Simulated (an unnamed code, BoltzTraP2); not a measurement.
The electronic bands computed for LuVO4, space group I4_1/amd.

Computed with the unnamed code: DFT PBEsol, scalar-relativistic, plane waves, PAW. Run with cutoff 420 eV, 6×6×6 k-mesh, Gaussian occupations, smearing width 0.01 eV, band mesh 10×10×10, PAW set soft 2. Semilocal functionals usually give gaps that are too small, and light masses that are too light along with them. Spin–orbit coupling is left out, which can shift and split bands of the heavier elements. The run has no spin, although the cell holds d or f elements that can carry moments.

Electronic bands along the path, in eV, zero at the Fermi level of the run; v1 is the highest filled band, c1 the lowest empty one:

```csv
point,v4,v3,v2,v1,c1,c2,c3,c4
Γ,-1.75,-1.70,-1.70,-1.45,1.45,2.01,2.41,2.41
halfway,-1.93,-1.86,-1.69,-1.54,1.71,2.05,2.28,2.49
X,-2.12,-2.12,-1.69,-1.69,2.10,2.10,2.31,2.31
halfway,-2.06,-2.06,-1.82,-1.82,2.12,2.12,2.39,2.39
M,-2.02,-2.02,-1.92,-1.92,2.15,2.15,2.49,2.49
halfway,-2.04,-1.92,-1.77,-1.64,1.95,2.06,2.23,2.54
Γ,-1.75,-1.70,-1.70,-1.45,1.45,2.01,2.41,2.41
halfway,-2.22,-1.60,-1.60,-1.55,2.07,2.19,2.26,2.35
Z,-2.10,-2.10,-1.84,-1.84,2.13,2.19,2.42,2.53
jump to Z0,-2.10,-2.10,-1.84,-1.84,2.13,2.19,2.42,2.53
halfway,-2.05,-2.05,-1.89,-1.89,2.13,2.16,2.46,2.52
M,-2.02,-2.02,-1.92,-1.92,2.15,2.15,2.49,2.49
jump to X,-2.12,-2.12,-1.69,-1.69,2.10,2.10,2.31,2.31
halfway,-2.20,-2.20,-1.71,-1.71,2.20,2.20,2.32,2.32
P,-2.32,-2.32,-1.72,-1.72,2.28,2.28,2.35,2.35
halfway,-2.23,-1.96,-1.82,-1.60,2.26,2.26,2.29,2.35
N,-2.18,-2.11,-1.61,-1.59,2.21,2.25,2.29,2.34
halfway,-1.90,-1.78,-1.67,-1.49,1.79,2.10,2.36,2.40
Γ,-1.75,-1.70,-1.70,-1.45,1.45,2.01,2.41,2.41
```

**Question.** What does this show?

On this path the gap is direct, 2.89 eV, with the valence top at Γ and the conduction bottom at Γ. The 124 valence electrons fill 62 bands exactly, which allows a gap.

Wall times in the study that this comes from, which may hold more runs than are used here (PBEsol, LuVO4, 12 atoms), all on 4 threads of Intel Xeon at 2.50GHz (Skylake/Cascade Lake), shared host:

| program | run | k-mesh | cutoff | dense mesh | wall time |
| --- | --- | --- | --- | --- | --- |
| unnamed code | SCF | 4×4×4 | 420 eV | – | 19 s |
| unnamed code | relaxation of atoms | 6×6×6 | 420 eV | – | 2.8 min |
| unnamed code | SCF, dense-mesh levels and bands, from a saved state | 6×6×6 | 420 eV | 10×10×10 | 72 s |
| unnamed code | SCF and states at listed k-points, from a saved state | 6×6×6 | 420 eV | – | 63 s |
| BoltzTraP2 | BoltzTraP2 interpolation and integration | – | – | 10×10×10 | 27 s |

Each time is that of one step. Some steps read the files of earlier runs, which need not all be listed here.

[Launcher and loader lines and one remark on files are left out of these logs.]

[Logs are printed without paths, hosts, clocks, repeated set-up lines and the standing remarks that a program may print on its own settings, such as how far it seeks lower states.]

[Hosts, paths, dates, database ids (printed as entryN), source tags and the programs' standing remarks are cut or masked in the printed files.]
